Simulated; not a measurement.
# Ewald energy and pressure of the point ions in fcc calcium by the ion-sphere model

The energy breakdown printed by a plane-wave calculation contains an Ewald term, which is often far out of scale with the binding of the metal. A hand estimate shows whether such a number is reasonable and what it means. We make one for face-centred cubic calcium, and also ask what pressure the term exerts.

## From the lattice to a sphere

In a periodic crystal the ion-ion, ion-electron and electron-electron energies each diverge in their $G=0$ component. The divergences cancel in the neutral whole, so the code drops them. For the ions alone, this amounts to adding a uniform background of opposite charge. The Ewald term is therefore the energy of the charge density

$$\rho(\mathbf r)=Ze\left[\sum_{\mathbf R}\delta(\mathbf r-\mathbf R)-\frac{1}{V_a}\right],$$

without the infinite self-energy of each point. Here $Ze$ is the charge of the pseudo-ion, $V_a$ the volume an atom and $\mathbf R$ runs over the lattice sites.

Each ion and the background in its Wigner-Seitz cell form a neutral unit. The one approximation is to replace this cell by a sphere of the same volume,

$$r_s=\left(\frac{3V_a}{4\pi}\right)^{1/3}.$$

A neutral, spherically symmetric unit has no field outside itself, so separate spheres don't interact, and only the energy within one sphere is left. It has two parts. The ion is attracted by the background around it:

$$E_1=-\frac{Z^2e^2}{4\pi\varepsilon_0}\int_0^{r_s}\frac{1}{r}\,\frac{3r^2}{r_s^3}\,dr=-\frac{3}{2}\,\frac{Z^2e^2}{4\pi\varepsilon_0 r_s}.$$

The background repels itself. Building it up shell by shell, with the charge $Ze(r/r_s)^3$ already in place inside radius $r$, gives

$$E_2=\frac{Z^2e^2}{4\pi\varepsilon_0}\int_0^{r_s}\frac{1}{r}\,\frac{r^3}{r_s^3}\,\frac{3r^2}{r_s^3}\,dr=+\frac{3}{5}\,\frac{Z^2e^2}{4\pi\varepsilon_0 r_s}.$$

The sum is

$$E=-\frac{9}{10}\,\frac{Z^2e^2}{4\pi\varepsilon_0 r_s}.$$

Since $r_s\propto V_a^{1/3}$, the energy goes as $V_a^{-1/3}$, and the pressure is

$$P=-\frac{dE}{dV_a}=\frac{E}{3V_a}.$$

## The numbers for calcium

The volume comes from a relaxation in the local-density approximation (LDA), whose starting structure was taken from the Crystallography Open Database. The charge of the pseudo-ion counts the 3s and 3p electrons as valence, along with the two 4s electrons.

| quantity | symbol | value | unit | origin |
| --- | --- | --- | --- | --- |
| volume an atom | $V_a$ | 38.039 | Å³ | computed [1] |
| valence charge of the Ca pseudo-ion | $Z$ | 10 | e | property of the data set used in the run |

[1] Computed: unnamed code, plane-wave PAW DFT, LDA; relaxation of a reference phase for chemical potentials.

Constants: $e^2/4\pi\varepsilon_0$ = 14.4 eV Å; 160.22 GPa per eV/Å³.

The runs behind the computed values (settings):

| task | program | k mesh | cutoff | occupations | volume an atom (Å³) |
| --- | --- | --- | --- | --- | --- |
| relaxation | unnamed code | 12×12×12 | 420 eV | fermi-dirac 0.05 eV | 38.039 |

The radius of the sphere is

$$r_s=\left(\frac{3\times 38.039\ \text{Å}^3}{4\pi}\right)^{1/3}=2.0863\ \text{Å}.$$

The attraction of the ion to its background is

$$E_1=-1.5\times\frac{10^2\times 14.4\ \text{eV Å}}{2.0863\ \text{Å}}=-1035.3\ \text{eV},$$

and the self-energy of the background is

$$E_2=0.6\times\frac{10^2\times 14.4\ \text{eV Å}}{2.0863\ \text{Å}}=414.13\ \text{eV}.$$

Together they give the energy an atom,

$$E=-1035.3\ \text{eV}+414.13\ \text{eV}=-621.17\ \text{eV}.$$

With $1\ \text{eV/Å}^3=160.22\ \text{GPa}$, the pressure is

$$P=\frac{-621.17\ \text{eV}}{3\times 38.039\ \text{Å}^3}\times 160.22\ \frac{\text{GPa}}{\text{eV/Å}^3}=-872.1\ \text{GPa}.$$

The negative sign means that this term alone pulls the crystal together.

## Against the lattice sum

| quantity | this estimate | held against | unit | estimate less reference |
| --- | --- | --- | --- | --- |
| electrostatic energy an atom, against the Ewald sum of the run | −621.17 | −618.33 (a) | eV | −2.8 (−0.5 %) |

(a) Full calculation, as in [1].

The reference is the Ewald sum of the same run, which treats the same point charges at the same volume but on the actual lattice. The functional enters only through the volume, which both values share. The miss of 2.8 eV is therefore the price of the sphere; rounding accounts for only a few hundredths of an eV.

The estimate lies too low, as it must: the ion-sphere value is a rigorous lower bound for point charges of one kind in a uniform background, known as the Lieb-Narnhofer bound. The miss is small because the face-centred cell, a rhombic dodecahedron, is nearly a sphere.

The model fails for differences between crystal structures. At a given volume it assigns the same energy to all of them, whereas the part it leaves out is far larger than the usual energy differences between structures of a metal. Those need the exact lattice sum.

For real calcium the volume matters more than the sphere. LDA usually makes soft metals of this kind too dense, and the database structure from which the relaxation started has a volume about 15 per cent larger than the relaxed one. At that larger volume the energy would be weaker by about 4.5 per cent and the pressure, which goes as $V_a^{-4/3}$, by about 17 per cent.

## What the agreement says about calcium

It says very little about calcium itself. For a fixed lattice shape the exact sum also scales as $Z^2e^2/r_s$, so the relative miss would be the same for any element with one atom in a face-centred cubic cell. It measures the shape of the cell and not the bonding.

Nor is the size of the term a property of the metal. With only the two 4s electrons treated as valence, $Z^2$ and the energy would be 25 times smaller at the same volume. Only the sum with the Hartree and ion-electron terms is free of the convention for $G=0$.

The same holds for the pressure. Eight of the ten valence electrons sit close to their ion and follow it almost rigidly. If all ten did so, in spherical clouds that didn't overlap, each atom would be neutral and without an outside field, and the total electrostatic energy would not change with volume. The Hartree and ion-electron terms would then cancel the pull of the Ewald term exactly. In the metal they cancel most of it, and the kinetic and exchange-correlation energies together balance the rest.

Run time: 11 s on 1 thread of Arm Neoverse V2, shared host (cell relaxation, LDA, Ca, 1 atom, k-mesh 12×12×12, cutoff 420 eV).
